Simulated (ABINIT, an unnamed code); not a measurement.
# Do two plane-wave codes agree on MgH2 (P4_2/mnm)?, part 2 of 3

At matched settings, how closely do two programs agree for MgH2 (P4_2/mnm)?

ABINIT 10.8.3 and the unnamed code; PBE and many-body steps on it, plane waves. Known limits of the many-body steps: not at the basis limit; coarse k mesh.

So far. Step 3 (Screening, 4×4×4 mesh, 173 bands, screening to 176.9 eV): Local fields lower ε∞ by 10 %. On a Γ-centred mesh this coarse the value itself is usually too large, while a short band sum pulls it down. Step 4 (ABINIT, norm-conserving, Godby-Needs plasmon pole): The gap on the mesh goes from 3.90 eV to 5.94 eV, a correction of +2.04 eV.

**6. ABINIT, norm-conserving, contour deformation**

This step: G0W0 on PBE, plane waves, norm-conserving pseudopotentials.

The input, run.abi:

```
acell 3*1.0 Angstrom
rprim 
  4.516800000000 0.000000000000 0.000000000000
  0.000000000000 4.516800000000 0.000000000000
  0.000000000000 0.000000000000 3.020500000000
ntypat 2
znucl 12 1
natom 6
typat 1 1 2 2 2 2
xred 
  0.000000000000 0.000000000000 0.000000000000
  0.500000000000 0.500000000000 0.500000000000
  0.306000000000 0.306000000000 0.000000000000
  0.194000000000 0.806000000000 0.500000000000
  0.694000000000 0.694000000000 0.000000000000
  0.806000000000 0.194000000000 0.500000000000
pp_dirpath "pseudos"
pseudos "Mg.upf, H.upf"
ecut 38
ngkpt 4 4 4
nshiftk 1
shiftk 0 0 0
kptopt 1
chksymbreak 0
istwfk *1
occopt 1
irdwfk 1
optdriver 4
nband 173
gwcalctyp 2
ecutsigx 38
symsigma 1
nkptgw 4
kptgw 
  0.2500000000 0.0000000000 0.0000000000
  0.5000000000 0.5000000000 0.5000000000
  0.2500000000 0.2500000000 0.5000000000
  0.0000000000 0.0000000000 0.0000000000
bdgw 
  11 14
  11 14
  11 14
  10 14
ecuteps 6.5
irdscr 1
indata_prefix "in"
outdata_prefix "out"
tmpdata_prefix "tmp"
```

On the command line:

```bash
> OMP_NUM_THREADS=1 mpirun -n 4 abinit run.abi > log
```

Numbers of over 12 decimals in the logs are rounded to 6 here.

Log:

```text
.Version 10.8.3 of ABINIT. v10.8.2 released Aug 2026.

 Symmetries : space group P4_2/m n m (#136); Bravais tP (primitive tetrag.)
[... echo of the input left out ...]
== DATASET  1 ==================================================================
-   mpi_nproc: 4, omp_nthreads: 1 (-1 if OMP is not activated)

--- !DatasetInfo
iteration_state: {dtset: 1, }
dimensions: {natom: 6, nkpt: 18, mband: 173, nsppol: 1, nspinor: 1, nspden: 1, mpw: 4696, }
cutoff_energies: {ecut:  38.0, pawecutdg:  -1.0, }
electrons: {nelect:   2.40000000E+01, charge:   0.00000000E+00, occopt:   1.00000000E+00, tsmear:   1.00000000E-02, }

 SIGMA: Calculation of the GW corrections

 Based on a program developped by R.W. Godby, V. Olevano, G. Onida, and L. Reining.
 Incorporated in ABINIT by V. Olevano, G.-M. Rignanese, and M. Torrent.
.Using double precision arithmetic ; gwpc =  8

[... cell and pseudopotentials left out ...]
--------------------------------------------------------------------------------

 ==== K-mesh for the wavefunctions ====
 Number of points in the irreducible wedge :    18
[... list of points left out ...]
 Together with 16 symmetry operations and time-reversal symmetry
 yields    64 points in the full Brillouin Zone.

 ==== Q-mesh for screening function ====
 Number of points in the irreducible wedge :    18
[... list of points left out ...]
 Together with 16 symmetry operations and time-reversal symmetry
 yields    64 points in the full Brillouin Zone.

 vcoul_init : cutoff-mode = AUXILIARY_FUNCTION
 q-points for optical limit:   1
     1)      0.000010    0.000020    0.000030
 setmesh: FFT mesh size selected  =    48x   48x   32
          total number of points  =        73728

 Number of electrons calculated from density =   24.0000; Expected =   24.0000
[...]
matrix elements of self-energy operator (all in [eV])

 Perturbative Calculation

--- !SelfEnergy_ee
iteration_state: {dtset: 1, }
kpoint     : [   0.250,    0.000,    0.000, ]
spin       : 1
KS_gap     :    4.798
QP_gap     :    6.748
Delta_QP_KS:    1.950
data: !SigmaeeData |
     Band     E0 <VxcDFT>   SigX SigC(E0)      Z dSigC/dE  Sig(E)    E-E0       E
       11  -0.710 -11.185 -15.060   2.019   0.762  -0.312 -12.601  -1.416  -2.125
       11   0.000   0.000   0.000   0.001   0.000   0.000   0.001   0.001   0.001
       12   0.402 -11.630 -15.054   1.686   0.769  -0.300 -12.967  -1.337  -0.936
[...]
--- !SelfEnergy_ee
iteration_state: {dtset: 1, }
kpoint     : [   0.500,    0.500,    0.500, ]
spin       : 1
KS_gap     :    4.769
QP_gap     :    6.877
Delta_QP_KS:    2.108
data: !SigmaeeData |
     Band     E0 <VxcDFT>   SigX SigC(E0)      Z dSigC/dE  Sig(E)    E-E0       E
[...]
--- !SelfEnergy_ee
iteration_state: {dtset: 1, }
kpoint     : [   0.250,    0.250,    0.500, ]
spin       : 1
KS_gap     :    4.666
QP_gap     :    6.724
Delta_QP_KS:    2.058
data: !SigmaeeData |
     Band     E0 <VxcDFT>   SigX SigC(E0)      Z dSigC/dE  Sig(E)    E-E0       E
[...]
--- !SelfEnergy_ee
iteration_state: {dtset: 1, }
kpoint     : [   0.000,    0.000,    0.000, ]
spin       : 1
KS_gap     :    5.246
QP_gap     :    6.947
Delta_QP_KS:    1.701
data: !SigmaeeData |
     Band     E0 <VxcDFT>   SigX SigC(E0)      Z dSigC/dE  Sig(E)    E-E0       E
[...]
14   5.547  -9.978  -5.729  -3.421   0.805  -0.243  -9.312   0.666   6.214
       14   0.000   0.000   0.000   0.000   0.000   0.000   0.000   0.000   0.000

== END DATASET(S) ==============================================================
================================================================================

 -outvars: echo values of variables after computation  --------
           etotal      0.0000000000E+00
            nband         173
             nkpt          18
          spgroup         136
 [... the other variables as echoed above ...]

 Calculation completed.
```

Numbers from this step:

| Item | Value |
| --- | --- |
| G0W0 gap on the mesh | 5.915 eV |
| starting gap on the mesh | 3.895 eV |
| k of the valence top | 0.25, 0, 0 |
| k of the conduction bottom | 0.5, 0.5, 0.5 |
| Z at the valence top | 0.769 |
| Z at the conduction bottom | 0.814 |
| least direct G0W0 gap on the computed points | 6.724 eV |

Against G0W0 in ABINIT (4×4×4 mesh, 173 bands, screening to 176.9 eV, Godby-Needs plasmon pole), the gap moves by −0.021 eV.

**7. The unnamed code, norm-conserving, Godby-Needs plasmon pole**

This step: unnamed code; G0W0 on PBE, plane waves, norm-conserving pseudopotentials.

G0W0 replaces the xc potential by the self-energy, built once from these orbitals. Only a window of levels is corrected, while the sums run over the empty bands that the input names.

The input, input.yaml:

```yaml
crystal:
  lattice:
    - [4.5168, 0.0, 0.0]
    - [0.0, 4.5168, 0.0]
    - [0.0, 0.0, 3.0205]
  atoms:
    - { symbol: Mg, position: [0.0, 0.0, 0.0] }
    - { symbol: Mg, position: [0.5, 0.5, 0.5] }
    - { symbol: H, position: [0.306, 0.306, 0.0] }
    - { symbol: H, position: [0.194, 0.806, 0.5] }
    - { symbol: H, position: [0.694, 0.694, 0.0] }
    - { symbol: H, position: [0.806, 0.194, 0.5] }
kpoints:
  mp_grid: { grid: [4, 4, 4] }
hamiltonian:
  xc: pbe
  pseudopotentials: { kind: nc, accuracy: standard }
scf:
  occupations: { method: fixed }
gw:
  n_empty_bands: 161
  ecut_chi: 176.87
  qp_bands: [v2, c2]
  qp_kpoints:
    - [0.25, 0.0, 0.0]
    - [0.5, 0.5, 0.5]
    - [0.25, 0.25, 0.5]
    - [0.0, 0.0, 0.0]
  screening: { model: godby_needs }
  pair_densities: pseudo
  plasmon_pole_fit_frequency: 23.1736
basis:
  ecutwfc: 1034.03
```

On the command line:

```bash
> dft run input.yaml --threads 4 --pin off --max-ram 14745MiB --backend cpu --events-out ev --progress --plain --runs-dir out
```

Log:

```text
Warning: basis.ecutwfc = 1034.03 eV is below the records' recommended 1142.878222 eV, and the density's cutoff is lower with it unless basis.ecutrho_ratio is high enough to keep the records' density cutoff: compare with a run at a higher cutoff
Engine: dft, aarch64-unknown-linux-gnu
Pseudopotentials: kind: nc
Pseudopotential: Mg, nc, valence charge 10, recommended cutoff 1142.878222 eV (normal), Mg.nc.paw (PseudoDojo's, or run here from an input of PseudoDojo's; its table is named by hamiltonian.pseudopotentials.accuracy)
Pseudopotential: H, nc, valence charge 1, recommended cutoff 979.609905 eV (normal), H.nc.paw (PseudoDojo's, or run here from an input of PseudoDojo's; its table is named by hamiltonian.pseudopotentials.accuracy)
Functional definition: PBE
  parameter kappa = 0.804
  parameter beta = 0.066725
  exchange = pbe_x(kappa = kappa, mu = beta*pi^2/3)
  correlation = pbe_c(beta = beta)
Crystal: 6 atoms, lattice volume = 61.623 Å³
Basis set: ecut = 1034.03 eV, 4651 PW (Γ)
Bands: 18, of which v1, the nominal top of the filled ones, is band 12 counted from 1 (11 counted from 0)
Symmetry: 16 space group operations
Space group: P42/mnm (ITA 136), of the structure as read, at distance tolerance 3.9e-5 Å
k-points: 18 of 64
Non-local potential: Mg, projectors of the file, l = 0: 2, l = 1: 2
Non-local potential: H, projectors of the file, l = 0: 2, l = 1: 1
Initial density: superposition of atomic densities (chi_scale 0.1, normalization cell, long waves kept (reshape's long-wave potential 0.00 eV rms))
Initial wavefunctions: pseudopotential atomic-orbital guess
Functional: x = pbe(κ = 0.804, μ = 0.219515), c = pbe(β = 0.066725)
SCF iter   1: F=—  HF=-3298.130662 eV  |F-HF|=—  |Δ(HF+E_count)|=         —  Δρ=7.95e-2  dr2=3.32e0  ethr=3.10e-3  ⟨swp⟩=4.9  Hψ=1405  notcnv=0  defer=66
preconditioner: auto → none  [insulator: Δε(μ)=4.800 eV  Ē_g=10.577 eV  n_scr=10 (ndim 8)  ℏωp=13.4 eV  f_vac=0.000  ε∞_Penn≈2.6]
SCF iter   2: F=—  HF=-3297.136722 eV  |F-HF|=—  |Δ(HF+E_count)|=   9.94e-1  Δρ=2.54e-2  dr2=3.67e-1  ethr=3.10e-3  ⟨swp⟩=2.4  Hψ=594  notcnv=0  defer=68
SCF iter   3: F=—  HF=-3297.043911 eV  |F-HF|=—  |Δ(HF+E_count)|=   9.28e-2  Δρ=2.85e-3  dr2=1.64e-3  ethr=1.53e-3  ⟨swp⟩=2.2  Hψ=406  notcnv=0  defer=70
SCF iter   4: F=—  HF=-3297.046274 eV  |F-HF|=—  |Δ(HF+E_count)|=   2.36e-3  Δρ=3.24e-4  dr2=3.12e-5  ethr=6.83e-6  ⟨swp⟩=2.8  Hψ=421  notcnv=0  defer=72
SCF iter   5: F=—  HF=-3297.046321 eV  |F-HF|=—  |Δ(HF+E_count)|=   4.69e-5  Δρ=6.09e-5  dr2=6.08e-7  ethr=1.30e-7  ⟨swp⟩=3.0  Hψ=537  notcnv=0  defer=72
SCF iter   6: F=-3297.046321 eV  HF=-3297.046321 eV  |F-HF|=9.59e-9  |Δ(HF+E_count)|=   1.38e-7  Δρ=9.59e-6  dr2=1.76e-8  ethr=4.17e-10  ⟨swp⟩=10.5  Hψ=1715  notcnv=0
SCF 1 converged in 6 iterations: F = -3297.046321 eV  dr2 = 1.76e-8
NSCF: frozen V_eff on 18 k-points
G₀W₀ screening: q 1/18
[... further progress lines ...]
SCF converged after 6 iterations
Free energy (F): -3297.046321 eV
Harris-Foulkes:  -3297.046321 eV  (|F-HF|=9.59e-9)
Internal energy: -3297.046321 eV  (E = F + TS)
E sigma→0 (E₀):  -3297.046321 eV
Fermi energy:    1.704385 eV
--- Per-component energies (eV) ---
  E_band       = -755.145062
  E_kinetic    = 1911.436656
  E_local      = -3587.038132  (includes V_loc(G=0)·N_el)
  E_nonlocal   = -994.174257
  E_hartree    = 1263.189330
  E_xc         = -471.324874
  E_vxc        = -611.740331  (∫ρ·V_xc dr)
  E_ewald      = -1419.135044
  E_smearing   = -0.000000  (= −TS)
  E_closure    = 0.000000  (closes the sum)
  Σ components = -3297.046321   (vs F -3297.046321, Δ=0.00e0)
--- Band table (eV; the first three rows and the last of 18) ---
  k-point 0: bands = [... 8 lower, -4.6630, 0.3250, 0.3250, 1.2641, 6.5100, 6.8501, 10.8677, 10.8677, ... 2 higher]
  k-point 1: bands = [... 8 lower, -3.7424, 0.8996, 0.8996, 1.0470, 6.8810, 7.5362, 9.3584, 10.7344, ... 2 higher]
  k-point 2: bands = [... 8 lower, -1.2596, -1.2596, 1.6847, 1.6847, 7.9936, 7.9936, 8.5609, 8.5609, ... 2 higher]
  k-point 17: bands = [... 8 lower, -0.1427, -0.1427, 0.8305, 0.8305, 5.5995, 5.5995, 5.9392, 5.9392, ... 2 higher]
--- G₀W₀: ω_p = 23.1736 eV, 64 q-points, 161 empty bands' worth ---
  eigenvalues of the whole cell's RPA ε∞ on this k-mesh (on a slab, of 1 + 4πα/V) = 3.6619, 3.6629, 3.6629; static W/v taken at q = 0 is 0.273044
  GN-PPA: 1372544/6935723 pairs with Re ω̃² < 0 across q-mesh
  bands read: the sum over 173 bands ends inside a degenerate multiplet in 11 slots, whose members it reads at an even weight; the widest, k=2: bands 173 to 174 (counted from 1) at 1/2 each
    ik  band        ε_KS         Σx   Σc(E_QP)       V_xc       Z   E_QP_lin       E_QP  E_QP is
     0    11      0.3250   -15.2193     2.6040   -11.1102  0.7706    -1.2039    -1.1801  root
     0    12      1.2641   -14.9449     2.1166   -11.4839  0.7780    -0.0994    -0.0802  root
     0    13      6.5100    -2.9102    -3.5431    -6.8165  0.8272     6.8742     6.8733  root
     0    14      6.8501    -5.7300    -3.6255    -9.9777  0.8118     7.4753     7.4723  root
     3    11      0.5932   -15.1866     2.5145   -11.1851  0.7730    -0.9191    -0.8938  root
     3    12      1.7044   -15.1788     2.1463   -11.6301  0.7790     0.2828     0.3021  root
     3    13      6.5024    -4.3899    -3.6134    -8.5649  0.8206     7.0664     7.0640  root
     3    14      8.2287    -3.8493    -3.8736    -8.2659  0.8139     8.7742     8.7718  root
    11    11      1.0039   -15.1247     2.3503   -11.3226  0.7751    -0.4707    -0.4479  root
    11    12      1.2178   -15.1049     2.3329   -11.3045  0.7766    -0.2717    -0.2497  root
    11    13      5.8834    -4.6058    -3.6741    -8.8887  0.8187     6.4950     6.4921  root
    11    14      6.7752    -3.4798    -3.7445    -7.7613  0.8195     7.3146     7.3122  root
    17    11      0.8305   -14.9900     2.4429   -11.0492  0.7746    -0.6914    -0.6673  root
    17    12      0.8305   -14.9900     2.4429   -11.0492  0.7746    -0.6914    -0.6673  root
    17    13      5.5995    -4.8944    -3.6332    -9.1562  0.8192     6.2311     6.2282  root
    17    14      5.5995    -4.8944    -3.6332    -9.1562  0.8192     6.2311     6.2282  root
```

It took 48 s on 4 threads; peak memory 0.86 GiB.

Numbers from this step:

```
G0W0 gap on the mesh           : 5.926 eV
starting gap on the mesh       : 3.895 eV
Z at the valence top           : 0.7790
Z at the conduction bottom     : 0.8192
k of the valence top           : 0, 0.25, 0
k of the conduction bottom     : -0.5, -0.5, -0.5
gap by the linearised equation : 5.948 eV
```

Against G0W0 in ABINIT (4×4×4 mesh, 173 bands, screening to 176.9 eV, Godby-Needs plasmon pole), the gap moves by −0.010 eV.

(Part 2 of 3 ends here.)

[Paths, hosts, dates, memory and timing lines, banners, echoed tables and standing remarks are left out of the program output.]

[Logs are printed without paths, hosts, clocks, repeated set-up lines and the standing remarks that a program may print on its own settings, such as how far it seeks lower states.]

[Runs of the session that timed out or met a known fault of the program may be left out.]

[Hosts, paths, dates, database ids (printed as entryN), source tags and the programs' standing remarks are cut or masked in the printed files.]

[G0W0 gaps are taken among the corrected bands and points alone; a level outside them can change the order at an edge.]

[Where the unnamed code stands beside ABINIT at settings called matched, ABINIT's density can come from a denser mesh and the files from another edition; pairs whose starting gaps differed by over 0.03 eV were left out, so agreement reads better than it is.]
